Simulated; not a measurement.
## Cost against accuracy in the optics of TiSeS (model structure)

Aim: to see which settings the spectrum of TiSeS (model structure) depends on, and what each costs. The structure is a model built here, which may or may not match a known phase.

Program: an electronic-structure code. Level of theory: DFT, PBE, plane-wave PAW, default files, scalar-relativistic, independent-particle optical response without local fields. Results are calculated unless marked as measured.

Report form: the programs' logs are mostly left out.

**1. The structure**

The cell holds 3 atoms: 1 Se, 1 Ti and 1 S. Its edges and angles: a = 3.536 Å, b = 3.536 Å, c = 29.703 Å, α = 90.0°, β = 90.0°, γ = 120.0°. The S of the upper face replaced by Se in a single layer of TiS2. Vacuum lies along c. The height across the vacuum is the one that the program set for its solve, not the one typed.

**2. Relaxation**

Spectra hang on bond lengths, so the cell is first brought to its minimum.

This step: DFT, PBE, plane-wave PAW, default files, scalar-relativistic, relaxation.

Contents of input.yaml:

```yaml
crystal:
  lattice:
    - [3.53649189, 0.0, 0.0]
    - [-1.76824595, 3.06269182, 0.0]
    - [0.0, 0.0, 18.8475]
  atoms:
    - { symbol: Se, position: [0.66666667, 0.33333333, 0.57829673] }
    - { symbol: Ti, position: [0.0, 0.0, 0.5] }
    - { symbol: S, position: [0.33333333, 0.66666667, 0.42170327] }
  periodic: [true, true, false]
kpoints:
  mp_grid: { grid: [9, 9, 1] }
scf:
  occupations: { method: fermi_dirac, width: 0.05 }
hamiltonian:
  xc: pbe
  pseudopotentials: { kind: paw }
output:
  forces: true
  stress: true
relax:
  f_tol: 0.02
  max_steps: 50
  cell: {}
```

On the command line:

```
> dft run input.yaml --threads 4 --pin off --max-ram 8192MiB --backend cpu --events-out ev --progress --plain --runs-dir out
```

Run time: 4.2 s. Hardware: 4 threads of AMD EPYC 9R45, shared host; peak memory 0.7 GiB.

With the open boundary the program solves in a cell lengthened to 29.7 Å along the normal; volumes below are of that cell.

Step by step:

```
step  energy less that of the first step (eV)  largest force component (eV/Å)  volume (Å³)
   1                                   0.0000                          1.7636       321.72
   2                                  -0.1512                          0.1606       313.79
   3                                  -0.1542                          0.0758       310.43
   4                                  -0.1544                          0.0234       310.27
   5                                  -0.1545                          0.0006       310.37
  6*                                  -0.1543                          0.0006       310.37
```

Relaxation steps marked * repeat the geometry before them on a plane-wave basis chosen anew for their cell, so energy and pressure can jump there.

The run keeps the 6 symmetry operations that it works with, so distortions that break them were not tested.

```csv
cell as run,before,after,change
a (Å),3.536,3.474,-1.8 %
b (Å),3.536,3.474,-1.8 %
```

The atoms that moved most (Å, along periodic axes as changes of fractional coordinates times the final cell, across vacuum about the mean position):

```
atom     dx     dy      dz  length
 Ti2  0.000  0.000  -0.096   0.096
 Se1  0.000  0.000   0.056   0.056
  S3  0.000  0.000   0.040   0.040
```

Final coordinates:

```cif
data_structure
_symmetry_space_group_name_H-M 'P 1'
_symmetry_Int_Tables_number 1
_cell_length_a 3.4736
_cell_length_b 3.4736
_cell_length_c 29.7028
_cell_angle_alpha 90.000
_cell_angle_beta 90.000
_cell_angle_gamma 120.000
_cell_volume 310.37
loop_
_atom_site_label
_atom_site_type_symbol
_atom_site_fract_x
_atom_site_fract_y
_atom_site_fract_z
_atom_site_occupancy
Se1 Se 0.66667 0.33333 0.36882 1
Ti2 Ti 0.00000 0.00000 0.31404 1
S3 S 0.33333 0.66667 0.26895 1
```

The relaxation ends with a largest force component of 5.8e-4 eV/Å.

**3. Spectrum**

With the density converged, the vertical transitions are summed over the zone.

This step: DFT, PBE, plane-wave PAW, default files, scalar-relativistic, independent-particle optical response without local fields.

Contents of input.yaml:

```yaml
crystal:
  lattice:
    - [3.4735680041, 2.8e-09, 0.0]
    - [-1.7367840045, 3.0081981319, 0.0]
    - [0.0, 0.0, 29.7027904747]
  atoms:
    - { symbol: Se, position: [0.6666666667, 0.3333333333, 0.368824239] }
    - { symbol: Ti, position: [0.0, 0.0, 0.3140351722] }
    - { symbol: S, position: [0.3333333333, 0.6666666667, 0.2689451011] }
  periodic: [true, true, false]
kpoints:
  mp_grid: { grid: [12, 12, 1] }
scf:
  occupations: { method: fermi_dirac, width: 0.05 }
hamiltonian:
  xc: pbe
  pseudopotentials: { kind: paw }
output:
  optics:
    e_range: [0, 10]
    de: 0.05
    sigma: 0.1
    drude_damping: 0.03
    nscf_kmesh: { grid: [21, 21, 1] }
    bands: { spectra_wanted_up_to: 10 }
```

The job ended after 25 s (4 threads; peak memory 1.9 GiB; 99 s of CPU time).

Read-outs, printed or worked out from the files:

* strongest absorbance peak: 1.275 eV
* peak absorbance: 18.54 %
* bands summed: 51
* spectra valid up to: 15.70 eV
* program's estimate of the k-sum error in Im epsilon: 0.13 %
* electrons in the f-sum: 17.59

The absorbance of the free sheet, E ∥ x or y has structure finer than the step of the table below, so its rows give means over 0.5 eV, whole bins alone (the curve runs from 0.3 to 10 eV). Peaks (eV: height): 1.30: 18.2, 3.85: 16.4, 5.50: 10.9, 7.65: 8.46.

Table of absorbance of the free sheet, E ∥ x or y by photon energy; means over each step:

photon energy (eV), absorbance of the free sheet, E ∥ x or y (%) and a bar from the least value:
```
      1.0        7.9 #############
      1.5       10.1 ###################
      2.0        3.8 #
      2.5        5.8 #######
      3.0        6.0 ########
      3.5        8.9 ################
      4.0       13.8 ##############################
      4.5       13.1 ############################
      5.0        9.4 ##################
      5.5        8.3 ##############
      6.0        5.6 #######
      6.5        3.9 ##
      7.0        3.3 
      7.5        6.6 #########
      8.0        6.1 ########
      8.5        8.1 ##############
      9.0       10.9 ######################
      9.5       11.2 #######################
```

**4. Functional LDA**

Another local or semilocal functional on the same cell shows how much of the result is the choice of functional.

This step: DFT, LDA, plane-wave PAW, default files, scalar-relativistic, independent-particle optical response without local fields.

Changes to input.yaml since step 3:

```diff
@@ -15,3 +15,3 @@
 hamiltonian:
-  xc: pbe
+  xc: lda
   pseudopotentials: { kind: paw }
```

It took 26 s on 4 threads; peak memory 1.9 GiB.

This step gave:

```
strongest absorbance peak                           : 1.216 eV
peak absorbance                                     : 18.72 %
spectra valid up to                                 : 15.96 eV
program's estimate of the k-sum error in Im epsilon : 0.14 %
electrons in the f-sum                              : 17.57
```

The absorbance of the free sheet has structure finer than the step of the table below, so its rows give means over 0.25 eV, whole bins alone (the curve runs from 0.3 to 10 eV). Peaks (eV: height): base run 1.300: 18.2, 3.850: 16.4, 5.500: 10.9, 7.650: 8.46; functional LDA 1.200: 18.6, 3.850: 16.0, 5.450: 10.8, 7.650: 9.44.

The runs together. Table of absorbance of the free sheet by photon energy; means over each step:

```csv
photon energy (eV),base run (%),functional LDA (%)
0.50,1.40,1.45
0.75,4.14,4.46
1.00,6.38,8.16
1.25,15.5,15.8
1.50,9.06,7.57
1.75,4.61,4.28
2.00,3.57,3.69
2.25,4.10,4.60
2.50,6.24,6.88
2.75,6.19,6.28
3.00,5.86,6.07
3.25,7.52,8.07
3.50,8.30,8.09
3.75,13.0,13.0
4.00,13.6,13.7
4.25,13.0,13.0
4.50,13.0,13.0
4.75,12.5,12.1
5.00,9.37,8.98
5.25,6.82,7.27
5.50,9.61,9.73
5.75,6.71,6.54
6.00,5.53,5.48
6.25,4.44,4.47
6.50,4.25,4.36
6.75,2.85,2.92
7.00,3.25,3.92
7.25,4.37,4.54
7.50,6.76,7.01
7.75,7.40,8.16
8.00,5.92,6.25
8.25,6.10,5.95
8.50,7.59,9.10
8.75,10.9,11.1
9.00,10.8,11.2
9.25,11.1,11.2
9.50,11.3,10.7
9.75,11.4,11.7
```

The strongest peak goes from 1.28 to 1.22 eV, at about the same cost.

**5. A changed input**

In this try the input is made faulty on purpose, to show what that does.

This step: DFT, PBE, plane-wave PAW, default files, scalar-relativistic, independent-particle optical response without local fields.

Changes to input.yaml since step 4:

```diff
@@ -14,4 +14,6 @@
   occupations: { method: fermi_dirac, width: 0.05 }
+  max_iter: 2
+  convergence: { accept_max_iter: true }
 hamiltonian:
-  xc: lda
+  xc: pbe
   pseudopotentials: { kind: paw }
```

Wall time 23 s (4 threads); peak memory 1.9 GiB.

The fault put into the input: a ground state stopped after two or three iterations (scf.convergence = {"accept_max_iter": true}).

The base run's input doesn't have this fault.

**6. Functional PBEsol**

The geometry of step 3 again, with the functional changed.

This step: DFT, PBEsol, plane-wave PAW, default files, scalar-relativistic, independent-particle optical response without local fields.

Changes to input.yaml since step 5:

```diff
@@ -14,6 +14,4 @@
   occupations: { method: fermi_dirac, width: 0.05 }
-  max_iter: 2
-  convergence: { accept_max_iter: true }
 hamiltonian:
-  xc: pbe
+  xc: pbesol
   pseudopotentials: { kind: paw }
```

Total energies of two functionals don't compare.

The job ended after 25 s (4 threads; peak memory 1.9 GiB; 96 s of CPU time).

Numbers from this step:

| Property | Result |
| --- | --- |
| strongest absorbance peak | 1.250 eV |
| peak absorbance | 18.77 % |
| spectra valid up to | 15.78 eV |
| electrons in the f-sum | 17.61 |

The absorbance of the free sheet has structure finer than the step of the table below, so its rows give means over 0.25 eV, whole bins alone (the curve runs from 0.3 to 10 eV). Peaks (eV: height): base run 1.300: 18.2, 3.850: 16.4, 5.500: 10.9, 7.650: 8.46; functional PBEsol 1.250: 18.8, 3.900: 16.1, 5.500: 10.9, 7.700: 9.29.

The runs together. The absorbance of the free sheet by photon energy; means over each step:

| photon energy (eV) | base run (%) | functional PBEsol (%) |
| --- | --- | --- |
| 0.50 | 1.40 | 1.34 |
| 0.75 | 4.14 | 4.24 |
| 1.00 | 6.38 | 7.07 |
| 1.25 | 15.5 | 15.9 |
| 1.50 | 9.06 | 8.41 |
| 1.75 | 4.61 | 4.49 |
| 2.00 | 3.57 | 3.59 |
| 2.25 | 4.10 | 4.21 |
| 2.50 | 6.24 | 6.38 |
| 2.75 | 6.19 | 6.39 |
| 3.00 | 5.86 | 5.99 |
| 3.25 | 7.52 | 7.56 |
| 3.50 | 8.30 | 8.15 |
| 3.75 | 13.0 | 12.3 |
| 4.00 | 13.6 | 14.0 |
| 4.25 | 13.0 | 12.8 |
| 4.50 | 13.0 | 13.0 |
| 4.75 | 12.5 | 12.4 |
| 5.00 | 9.37 | 9.69 |
| 5.25 | 6.82 | 6.85 |
| 5.50 | 9.61 | 9.77 |
| 5.75 | 6.71 | 7.06 |
| 6.00 | 5.53 | 5.64 |
| 6.25 | 4.44 | 4.59 |
| 6.50 | 4.25 | 4.29 |
| 6.75 | 2.85 | 3.00 |
| 7.00 | 3.25 | 3.63 |
| 7.25 | 4.37 | 4.60 |
| 7.50 | 6.76 | 6.33 |
| 7.75 | 7.40 | 8.50 |
| 8.00 | 5.92 | 6.40 |
| 8.25 | 6.10 | 6.28 |
| 8.50 | 7.59 | 8.70 |
| 8.75 | 10.9 | 11.6 |
| 9.00 | 10.8 | 10.9 |
| 9.25 | 11.1 | 11.3 |
| 9.50 | 11.3 | 11.3 |
| 9.75 | 11.4 | 11.6 |

The strongest peak goes from 1.28 to 1.25 eV, at about the same cost.

**7. Spin-orbit coupling**

Does spin-orbit coupling matter here? It needs spinor wave functions, so it costs several times more.

This step: DFT, PBE, plane-wave PAW, default files, with spin-orbit coupling, independent-particle optical response without local fields.

Changes to input.yaml since step 6:

```diff
@@ -15,4 +15,7 @@
 hamiltonian:
-  xc: pbesol
-  pseudopotentials: { kind: paw }
+  xc: pbe
+  pseudopotentials: { kind: paw_fr }
+magnetization:
+  noncollinear: true
+  spin_orbit: true
 output:
```

The job ended after 3.4 min (4 threads; peak memory 3.9 GiB; 12 min of CPU time).

Read-outs, printed or worked out from the files:

```
strongest absorbance peak                           : 1.260 eV
peak absorbance                                     : 18.33 %
bands summed                                        : 101
spectra valid up to                                 : 15.65 eV
program's estimate of the k-sum error in Im epsilon : 0.13 %
electrons in the f-sum                              : 17.57
```

The absorbance of the free sheet has structure finer than the step of the table below, so its rows give means over 0.25 eV, whole bins alone (the curve runs from 0.3 to 10 eV). Peaks (eV: height): base run 1.300: 18.2, 3.850: 16.4, 5.500: 10.9, 7.650: 8.46; spin-orbit coupling 1.250: 18.3, 3.850: 14.7, 5.500: 10.3, 7.650: 8.41.

The runs together. Absorbance of the free sheet against photon energy; means over each step:

```
photon energy (eV)  base run (%)  spin-orbit coupling (%)
              0.50          1.40                     1.47
              0.75          4.14                     4.15
              1.00          6.38                     6.68
              1.25          15.5                     15.4
              1.50          9.06                     8.46
              1.75          4.61                     4.80
              2.00          3.57                     3.89
              2.25          4.10                     4.17
              2.50          6.24                     6.22
              2.75          6.19                     6.12
              3.00          5.86                     5.87
              3.25          7.52                     7.65
              3.50          8.30                     8.65
              3.75          13.0                     12.7
              4.00          13.6                     13.5
              4.25          13.0                     12.8
              4.50          13.0                     13.2
              4.75          12.5                     12.5
              5.00          9.37                     9.16
              5.25          6.82                     7.10
              5.50          9.61                     9.41
              5.75          6.71                     7.00
              6.00          5.53                     5.51
              6.25          4.44                     4.43
              6.50          4.25                     4.26
              6.75          2.85                     2.89
              7.00          3.25                     3.34
              7.25          4.37                     4.39
              7.50          6.76                     6.67
              7.75          7.40                     7.44
              8.00          5.92                     5.89
              8.25          6.10                     6.14
              8.50          7.59                     7.61
              8.75          10.9                     10.9
              9.00          10.8                     10.7
              9.25          11.1                     11.2
              9.50          11.3                     11.2
              9.75          11.4                     11.4
```

The strongest peak goes from 1.28 to 1.26 eV, at 8.1 times the base run's time.

**8. Uniaxial strain, x -4.0 %**

How does the response follow a deformation of the cell?

This step: DFT, PBE, plane-wave PAW, default files, scalar-relativistic, independent-particle optical response without local fields.

Changes to input.yaml since step 7:

```diff
@@ -2,4 +2,4 @@
   lattice:
-    - [3.4735680041, 2.8e-09, 0.0]
-    - [-1.7367840045, 3.0081981319, 0.0]
+    - [3.3346252839, 2.8e-09, 0.0]
+    - [-1.6673126443, 3.0081981319, 0.0]
     - [0.0, 0.0, 29.7027904747]
@@ -16,6 +16,3 @@
   xc: pbe
-  pseudopotentials: { kind: paw_fr }
-magnetization:
-  noncollinear: true
-  spin_orbit: true
+  pseudopotentials: { kind: paw }
 output:
@@ -26,3 +23,3 @@
     drude_damping: 0.03
-    nscf_kmesh: { grid: [21, 21, 1] }
+    nscf_kmesh: { grid: [22, 22, 1] }
     bands: { spectra_wanted_up_to: 10 }
```

The job ended after 48 s (4 threads; peak memory 3.1 GiB).

Numbers from this step:

* strongest absorbance peak: 4.074 eV
* peak absorbance: 16.78 %
* bands summed: 51
* spectra valid up to: 15.87 eV
* program's estimate of the k-sum error in Im epsilon: 0.1 %
* electrons in the f-sum: 17.67

The atoms keep their fractional positions in the strained cell; they aren't relaxed.

The strongest peak, at 1.28 eV before, now lies at 4.07 eV, at 1.9 times the base run's time.

**9. Cost and result**

Missteps, static runs and runs along another axis are left out of this table.

Times are for 4 threads of AMD EPYC 9R45, shared host. Results by setting:

```
no.                        run  strongest absorbance peak (eV)     time  memory (GiB)
  1                   spectrum                           1.275     25 s           1.9
  2             functional LDA                           1.216     26 s           1.9
  3          functional PBEsol                           1.250     25 s           1.9
  4        spin-orbit coupling                           1.260  3.4 min           3.9
  5  uniaxial strain, x -4.0 %                           4.074     48 s           3.1
```

**10. Results**

* strongest absorbance peak: 1.28 eV
* peak absorbance: 18.5 %

**Reading.** In the base run the highest peak of the absorbance, the carriers’ rise at the lowest energies apart, is 18.5 % of normally incident light, at 1.28 eV (E ∥ x, up to 10 eV). The carriers' damping of 0.03 eV is typed, not computed; it shapes the response at the lowest energies. The run has no spin polarisation; magnetic order or correlation, untested here, could change the spectrum. In the base run the cell is 29.7 Å high, and the in-plane polarisability is (ε − 1) times that height over 4π; a run in another cell uses its own height. The Fermi-Dirac width of 0.05 eV acts as an electron temperature of 580 K in the carriers' term.

[Logs are printed without paths, hosts, clocks, repeated set-up lines and the standing remarks that a program may print on its own settings, such as how far it seeks lower states.]

[Hosts, paths, dates, database ids (printed as entryN), source tags and the programs' standing remarks are cut or masked in the printed files.]
